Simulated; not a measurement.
## Where O_i (4-fold void) puts its levels in the gap of La2O3 (P-3m1)

Aim: at which Fermi levels does O_i (4-fold void) in La2O3 (P-3m1) change its charge? The model is a cell of 40 host atoms with 1 O put in.

Calculated with an electronic-structure code; place-levels on PBEsol runs: charge-transition levels and formation energies with image-charge correction and potential alignment at the atomic sites.

## Step 1: Starting point

The cell holds 41 atoms: 16 La and 25 O. Cell: a = 7.812 Å, b = 7.812 Å, c = 12.083 Å, α = 90.0°, β = 90.0°, γ = 120.0°. It derives from La2O3 (space group P-3m1). Nearest the centre at fractional (0.486, 0.014, 0.322): O41 at 0.00 Å, O30 at 2.15 Å, O24 at 2.16 Å, O14 at 2.16 Å, La1 at 2.17 Å, O34 at 2.45 Å, La21 at 2.45 Å, La11 at 2.45 Å.

Known beforehand: the electronic dielectric constant, (4.91, 4.91, 4.84), and the static one, (26.37, 26.37, 27.13), computed on the host (DFPT, PBEsol).

The cell's shortest repeat is 7.8 Å.

## Step 2: What was run first

A transition level is the Fermi level at which two charge states cost the same, so each charge needs its own total energy, at its own relaxed structure.

Random displacements of about 0.03 Å break the site symmetry at the start, so that the relaxation can reach a distorted minimum if there is one. Forces are taken at the zone centre alone. The cell holds 2 electrons more than the neutral one, with a uniform background that keeps it neutral on the whole.

One of the inputs; charge, spin and start change from state to state.

File qm2.relax/input.yaml:

```yaml
crystal:
  lattice:
    - [7.81171718, -6.0e-08, 0.0]
    - [-3.90585854, 6.76514556, 0.0]
    - [0.0, 0.0, 12.08268196]
  atoms:
    - { symbol: La, position: [0.33333333, 0.16666667, 0.37730121] }
    - { symbol: La, position: [0.16666667, 0.33333333, 0.12269879] }
    - { symbol: O, position: [0.33333333, 0.16666667, 0.17701434] }
    - { symbol: O, position: [0.16666667, 0.33333333, 0.32298566] }
[... 5 atom lines left out ...]
    - { symbol: O, position: [0.0, 0.0, 0.5] }
    - { symbol: La, position: [0.33333333, 0.66666667, 0.37730121] }
    - { symbol: La, position: [0.16666667, 0.83333333, 0.12269879] }
    - { symbol: O, position: [0.33333333, 0.66666667, 0.17701434] }
    - { symbol: O, position: [0.16666667, 0.83333333, 0.32298566] }
[... 2 atom lines left out ...]
    - { symbol: La, position: [0.16666667, 0.83333333, 0.62269879] }
[... 3 atom lines left out ...]
    - { symbol: La, position: [0.83333333, 0.16666667, 0.37730121] }
    - { symbol: La, position: [0.66666667, 0.33333333, 0.12269879] }
    - { symbol: O, position: [0.83333333, 0.16666667, 0.17701434] }
    - { symbol: O, position: [0.66666667, 0.33333333, 0.32298566] }
    - { symbol: O, position: [0.5, 0.0, 0.0] }
[... 1 atom line left out ...]
    - { symbol: La, position: [0.66666667, 0.33333333, 0.62269879] }
[... 2 atom lines left out ...]
    - { symbol: O, position: [0.5, 0.0, 0.5] }
[... 1 atom line left out ...]
    - { symbol: La, position: [0.66666667, 0.83333333, 0.12269879] }
[... 1 atom line left out ...]
    - { symbol: O, position: [0.66666667, 0.83333333, 0.32298566] }
[... 5 atom lines left out ...]
    - { symbol: O, position: [0.5, 0.5, 0.5] }
    - { symbol: O, position: [0.485695, 0.014305, 0.32249] }
  host:
    repeats: [2, 2, 2]
    atoms:
      - { symbol: La, position: [0.66666667, 0.33333333, 0.75460243] }
      - { symbol: La, position: [0.33333333, 0.66666667, 0.24539757] }
      - { symbol: O, position: [0.66666667, 0.33333333, 0.35402868] }
      - { symbol: O, position: [0.33333333, 0.66666667, 0.64597132] }
      - { symbol: O, position: [0.0, 0.0, 0.0] }
total_charge: -2
basis:
  ecutwfc: 420
  xc_grid: 2
hamiltonian:
  xc: pbesol
kpoints:
  mp_grid: { grid: [1, 1, 1] }
scf:
  occupations: { method: fixed }
  max_iter: 60
output:
  forces: true
  charged_corrections:
    epsilon: [4.91, 4.91, 4.84]
    static_epsilon: [26.37, 26.37, 27.13]
    defect_position: [0.485695, 0.014305, 0.32249]
relax:
  f_tol: 0.02
  max_steps: 80
  random_displacement: { amplitude: 0.03, seed: 4729 }
checkpoint:
  write: "../qm2.relax.run"
  compress: false
  write_wavefunctions: true
  write_every: 100000
```

Run with:

```
$ dft run input.yaml --threads 4 --pin off --max-ram 6594MiB --backend cpu --events-out ev --progress --plain --runs-dir out
```

The relaxed structure is kept and the sampling changed to a 2×2×2 shifted mesh.

The run of this state that the levels use, under PBEsol:

File qm2.point/input.yaml:

```yaml
crystal:
  checkpoint: "../qm2.relax.run"
  host: checkpoint
total_charge: -2
basis:
  ecutwfc: 420
  xc_grid: 2
hamiltonian:
  xc: pbesol
kpoints:
  mp_grid: { grid: [2, 2, 2], shift: [0.5, 0.5, 0.5] }
scf:
  occupations: { method: fermi_dirac, width: 0.01 }
  max_iter: 60
output:
  forces: true
  eigenvalues: true
  charged_corrections:
    epsilon: [4.91, 4.91, 4.84]
    static_epsilon: [26.37, 26.37, 27.13]
    defect_position: [0.485695, 0.014305, 0.32249]
  eigenstates: { localisation: true }
  populations: true
checkpoint:
  read: "../qm2.relax.run"
  write: "../qm2.point.run"
  compress: false
  write_wavefunctions: false
  write_every: 100000
```

Relaxations under PBEsol at the zone centre alone; times on 4 threads of Arm Neoverse V1, shared host:

```
charge  moment (μB)  occupations        outcome  steps  largest displacement against the far atoms (Å)     time
    −2            0        fixed      converged      7                                            0.87     27 s
    −2            2        fixed      converged     14                                            0.76  2.1 min
    −1            1        fixed      converged     16                                            0.88  2.2 min
     0            0        fixed  not converged      -                                               -     13 s
     0            0  fermi-dirac      converged     12                                            0.79     53 s
     0            2        fixed      converged     10                                            0.89     82 s
    +1            1        fixed  not converged      -                                               -     39 s
    +1            1  fermi-dirac      converged     18                                            0.78  3.5 min
```

Single points under PBEsol at a 2×2×2 shifted mesh; times on 4 threads of Arm Neoverse V1, shared host:

```
charge  moment (μB)  occupations    outcome     time
    −2            0  fermi-dirac  converged     60 s
    −2            2  fermi-dirac  converged  2.4 min
    −1            1  fermi-dirac  converged  2.3 min
     0            0  fermi-dirac  converged     75 s
     0            2  fermi-dirac  converged  2.4 min
    +1            1  fermi-dirac  converged  2.5 min
```

Distances (Å) from O41 to the nearest atoms after relaxation with PBEsol:

```
charge  moment (μB)       1.       2.       3.       4.       5.       6.
    −2            0  La 2.57  La 2.57  La 2.57   O 2.57   O 2.57   O 2.58
    −2            2   O 2.28  La 2.49   O 2.55   O 2.56  La 2.56   O 2.58
    −1            1   O 2.41   O 2.41   O 2.59   O 2.59   O 2.59   O 2.59
     0            0   O 1.46  La 2.37  La 2.37  La 2.53   O 2.57   O 2.57
     0            2   O 2.49   O 2.49   O 2.49   O 2.49   O 2.49   O 2.49
    +1            1   O 1.44  La 2.37  La 2.37   O 2.57   O 2.58  La 2.61
```

## Step 3: Levels against the band edges, PBEsol

A charged cell interacts with its images and the background, and its potential has another zero than the host's. place-levels removes the first by a point-charge model, screened by the static dielectric constant since the ions have relaxed around the charge, and the second by comparing potentials at atoms far from the defect.

The host is a run of the defect-free crystal in the same cutoffs, grids and k-points, so that basis and sampling errors cancel in part in the differences. The host is run in a cell of 10 atoms on a matching mesh. Its band edges are searched through the zone by a band path, so the gap is smaller than, or equal to, that on the mesh. Chemical potentials are energies per atom of O (O2 molecule), run with the same functional and cutoff.

File levels.point.yaml:

```yaml
host:
  run: host.point.run
states: [qm2.point.run, qm2_M2.point.run, qm1_M1.point.run, q0.point.run, q0_M2.point.run, qp1_M1.point.run]
geometry_from:
  qm2.point.run: qm2.relax.run
  qm2_M2.point.run: qm2_M2.relax.run
  qm1_M1.point.run: qm1_M1.relax.run
  q0.point.run: q0.relax_smeared.run
  q0_M2.point.run: q0_M2.relax.run
  qp1_M1.point.run: qp1_M1.relax_smeared.run
  host.point.run: host.relax.run
chemical_potentials:
  O:
    energy: -558.282649
    dataset: "<sha256 of the dataset>"
```

Run with:

```
$ dft place-levels levels.point.yaml -- --threads 4 --pin off --max-ram 6594MiB
```

Numbers of over 12 decimals in the logs are rounded to 6 here.

What it wrote:

```text
[... repeated set-up lines and file paths are left out, and long positions are rounded to six places ...]
(+1/0) 0.012 eV above the valence edge, 3.746 eV under the conduction edge
(0/-1) 1.267 eV above the valence edge, 2.492 eV under the conduction edge; not on the lower envelope
(-1/-2) 0.852 eV above the valence edge, 2.907 eV under the conduction edge; not on the lower envelope
(0/-2) 1.059 eV above the valence edge, 2.699 eV under the conduction edge: charges between them are lowest nowhere
formation energy of charge +1: +0.966 eV with the Fermi level at the valence edge
formation energy of charge 0: +0.978 eV with the Fermi level at the valence edge
formation energy of charge -1: +2.245 eV with the Fermi level at the valence edge
formation energy of charge -2: +3.097 eV with the Fermi level at the valence edge
  edges by pbesol, gap 3.759 eV; the host is sampled to repeats of 15.62 Å
  the defect's cells are sampled to repeats of 15.62 Å, like sampling
  charge +1: -112684.9822 eV with its correction of +0.182 eV, at epsilon [26.37, 26.37, 27.13], aligned at sites: +0.1005 eV, mean over 27 atomic sites at or beyond 3.91 Å from the defect at [0.4857, 0.0143, 0.3225], with +0.000000 for the charge's moments [...]
  charge 0: +0.000 eV for its dipole among its images, +0.936 omitted
  charge -1: -112663.9139 eV with its correction of -0.128 eV, at epsilon [26.37, 26.37, 27.13], aligned at sites: +0.2095 eV, mean over 27 atomic sites at or beyond 3.91 Å from the defect at [0.4857, 0.0143, 0.3225], with +0.002462 for the charge's moments [...]
  charge -2: -112653.1671 eV with its correction of -0.196 eV, at epsilon [26.37, 26.37, 27.13], aligned at sites: +0.2614 eV, mean over 27 atomic sites at or beyond 3.91 Å from the defect at [0.4857, 0.0143, 0.3225], with -0.000162 for the charge's moments [...]
  charge 0: states[4] (q0_M2.point.run) stands 0.811 eV higher, with a moment of 2.00 μB against 0.00
  charge -2: states[1] (qm2_M2.point.run) stands 3.144 eV higher, with a moment of 2.00 μB against 0.00
  states[1] (qm2_M2.point.run): levels filled in part (TS 0.003 eV): its energy is of no whole electron's
  of states[5] (qp1_M1.point.run): how wide its charge is, is not read beside other atoms or cores, and a band state would take no correction. [...]
  of states[3] (q0.point.run): the far atoms show a dipole or second moment of the defect's charge, for which the correction takes or leaves out 0.936 eV: further moments aren't read, and the relaxed atoms' own pattern can pass for one, so compare a larger [...]
  of states[2] (qm1_M1.point.run): how wide its charge is, is not read beside other atoms or cores, and a band state would take no correction. [...]
  of states[0] (qm2.point.run): how wide its charge is, is not read beside other atoms or cores, and a band state would take no correction. [...]
  of states[4] (q0_M2.point.run): its alignment with the host at atomic sites is doubtful: the mean over the far sites moves by +0.0533 eV from their farther parts to their nearer, more than 0.05 eV. [...]
  of states[1] (qm2_M2.point.run): how wide its charge is, is not read beside other atoms or cores, and a band state would take no correction. [...]
```

The job ended after 0.36 s (4 threads of Arm Neoverse V1, shared host).

Levels between the charges placed, in eV above the valence top:

```
        gap (eV)  (+1/0)  (0/−1)  (−1/−2)
PBEsol      3.76    0.01    1.27     0.85
```

Corrections by state:

```
charge  moment (μB)  image terms and alignment (eV)  band filling (eV)                                  ε used  over the lowest of its charge, as the program ranks them, band filling apart (eV)
    +1          1.0                           0.182                  -  principal values (26.37, 26.37, 27.13)                                                                              0.000
     0          0.0                           0.000                  -                                       -                                                                              0.000
    −1          1.0                          -0.128                  -  principal values (26.37, 26.37, 27.13)                                                                              0.000
    −2          0.0                          -0.196                  -  principal values (26.37, 26.37, 27.13)                                                                              0.000
     0          2.0                           0.000                  -                                       -                                                                              0.811
    −2          2.0                          -0.194                  -  principal values (26.37, 26.37, 27.13)                                                                              3.144
```

From the program's caveats on the states, each cut to its opening words:

- charge +1 (1 μB), −1 (1 μB), −2, −2 (2 μB): how wide its charge is, is not read beside other atoms or cores, and a band state would take no correction
- charge +1 (1 μB): the host's ions (past the first shell or, of a walk that freed a part, those that it held) aren't shown at rest: they stand up to 0.173 Å off their sites, 0.62 [...]
- charge +1 (1 μB): its sublattices stand up to 0.0245 Å off the host's, which by the two runs' forces adds about +0.01 eV to its energy against the host's, and moves the band [...]
- charge +1 (1 μB): its displacements don't fall off away from the defect: farther atoms stand 0.066 Å off the host's places
- charge 0: the far atoms show a dipole or second moment of the defect's charge, for which the correction takes or leaves out 0.936 eV: further moments aren't read, and [...]
- charge 0: its sublattices stand up to 0.0180 Å off the host's, which by the two runs' forces adds about -0.02 eV to its energy against the host's, and moves the band [...]
- charge 0: its displacements don't fall off away from the defect: farther atoms stand 0.056 Å off the host's places
- charge −1 (1 μB): the host's ions (past the first shell or, of a walk that freed a part, those that it held) aren't shown at rest: they stand up to 0.185 Å off their sites, 1.35 [...]
- charge −1 (1 μB): the far atoms show a dipole or second moment of the defect's charge, for which the correction takes or leaves out 0.267 eV: further moments aren't read, and [...]
- charge −1 (1 μB): its sublattices stand up to 0.0260 Å off the host's, which by the two runs' forces adds about -0.07 eV to its energy against the host's, and moves the band [...]
- charge −1 (1 μB): its displacements don't fall off away from the defect: farther atoms stand 0.07 Å off the host's places
- charge −2: its alignment with the host at atomic sites is doubtful: the mean over the far sites moves by +0.0691 eV from their farther parts to their nearer, more than [...]
- charge −2: the host's ions (past the first shell or, of a walk that freed a part, those that it held) aren't shown at rest: they stand up to 0.181 Å off their sites, 1.09 [...]
- charge −2: the far atoms show a dipole or second moment of the defect's charge, for which the correction takes or leaves out 2.014 eV: further moments aren't read, and [...]

The host's formation energy from the elements is -3.464 eV per atom; it sets how far the chemical potentials can move.

Limit set by the element alone; other compounds of these elements are not counted. Chemical potentials from the elements' reference states: La 0.00 eV, O -5.77 eV. Formation energy by charge state (La-rich; gap 3.76 eV):

```
charge  at valence top (eV)  at conduction bottom (eV)  correction included (eV)
    +1                 6.74                      10.50                      0.18
     0                 6.75                       6.75                      0.00
    −1                 8.02                       4.26                     -0.13
    −2                 8.87                       1.35                     -0.20
```

```csv
Fermi level (eV),lowest formation energy (eV)
0.00,6.74
0.34,6.75
0.68,6.75
1.02,6.75
1.37,6.14
1.71,5.46
2.05,4.77
2.39,4.08
2.73,3.40
3.08,2.72
3.42,2.04
3.76,1.35
```

Limit set by the element alone; other compounds of these elements are not counted. Chemical potentials from the elements' reference states: O 0.00 eV, La -8.66 eV. Formation energies (O-rich), with the Fermi level at the valence top and at the conduction bottom (gap 3.76 eV):

```
charge  at valence top (eV)  at conduction bottom (eV)  correction included (eV)
    +1                 0.97                       4.72                      0.18
     0                 0.98                       0.98                      0.00
    −1                 2.24                      -1.51                     -0.13
    −2                 3.10                      -4.42                     -0.20
```

Fermi level (eV), lowest formation energy (eV) and a bar from the least value:
```
     0.00       0.97 ##############################
     0.34       0.98 ##############################
     0.68       0.98 ##############################
     1.02       0.98 ##############################
     1.37       0.37 ###########################
     1.71      -0.32 #######################
     2.05      -1.01 ###################
     2.39      -1.69 ###############
     2.73      -2.37 ###########
     3.08      -3.06 ########
     3.42      -3.74 ####
     3.76      -4.42
```

## Step 4: Another choice

A choice is tested by changing it alone.

levels.try0.yaml is levels.point.yaml with these lines changed:

```diff
+epsilon: 500.0
+static_epsilon: 500.0
```

Run with:

```
$ dft place-levels levels.try0.yaml -- --threads 4 --pin off --max-ram 6594MiB
```

What it wrote:

```text
(+1/0) 0.056 eV above the valence edge, 3.703 eV under the conduction edge
[...]
formation energy of charge +1: +0.922 eV with the Fermi level at the valence edge
formation energy of charge 0: +0.978 eV with the Fermi level at the valence edge
formation energy of charge -1: +2.197 eV with the Fermi level at the valence edge
formation energy of charge -2: +2.902 eV with the Fermi level at the valence edge
  edges by pbesol, gap 3.759 eV; the host is sampled to repeats of 15.62 Å
[... the lines on each state left out ...]
```

It took 0.35 s on 4 threads of Arm Neoverse V1, shared host.

The change: a very large dielectric constant, which removes the point-charge term and changes the alignment.

Levels in eV above the valence top; the changed ones are not the defect's:

```
           gap (eV)  (+1/0)  (0/−1)  (−1/−2)
  changed      3.76    0.06    1.22     0.71
as set up      3.76    0.01    1.27     0.85
```

The largest shift is 0.15 eV.

## Step 5: What came out

```json
{
 "gap of the host": "3.76 eV (PBEsol)",
 "level (plus 1/0)": "0.01 eV above the valence top",
 "level (0/minus 1)": "1.27 eV above the valence top, not a change between lowest states",
 "level (minus 1/minus 2)": "0.85 eV above the valence top, not a change between lowest states",
 "level (0/minus 2)": "1.06 eV above the valence top",
 "lowest of the charges placed, just above the valence top (0.02 eV)": "0",
 "lowest of the charges placed, just below the conduction bottom (0.02 eV)": "−2",
 "lowest formation energy at mid-gap of the charges run, La-rich": "5.11 eV",
 "lowest formation energy at mid-gap of the charges run, O-rich": "-0.66 eV"
}
```

Of the charges placed (−2, −1, 0 and +1), the lowest changes at 1.06 eV (0/−2) above the valence top, in a gap of 3.76 eV. (0/−2) passes over charge −1, which lies 0.21 eV above the two there; a lower structure or spin state of it, if missed, would change that. (+1/0) lies 0.01 eV from a band edge, less than the doubt on such levels. Charges below −2 were not placed, so these runs say nothing of levels that involve them. States placed: +1 at 1 μB; 0 at 0 μB and 2 μB; −1 at 1 μB; −2 at 0 μB and 2 μB. Other spin states or structures, where not listed, weren't placed. At charge −2, −1 and 0 the atom put in ends up to 0.9 Å from its starting place, so the name tells the start alone and the levels can join different sites. The program doubts the alignment of potentials for at least one state, a sign that the cell is small. Keep in mind: the images are only 7.8 Å apart; PBEsol makes the gap too small and tends to spread out bound carriers; where a gas molecule sets a chemical potential or the host's formation energy, its binding is uncorrected; spin–orbit coupling, which can matter with heavy atoms, is left out; force components of up to 0.43 eV/Å remain in a run at the final settings.

[Logs are printed without paths, hosts, clocks, repeated set-up lines and the standing remarks that a program may print on its own settings, such as how far it seeks lower states.]

[Hosts, paths, dates, database ids (printed as entryN), source tags and the programs' standing remarks are cut or masked in the printed files.]

[Where a table of states has a column of steps, it counts the stored structures, which are thinned; the runs took as many ionic steps or more.]

[A defect's name tells the site on which it was built; relaxed atoms can leave that site.]

[For some hosts the program warned that the k-mesh of the response run may be too coarse for force constants and the static dielectric constant; such warnings are not shown here.]
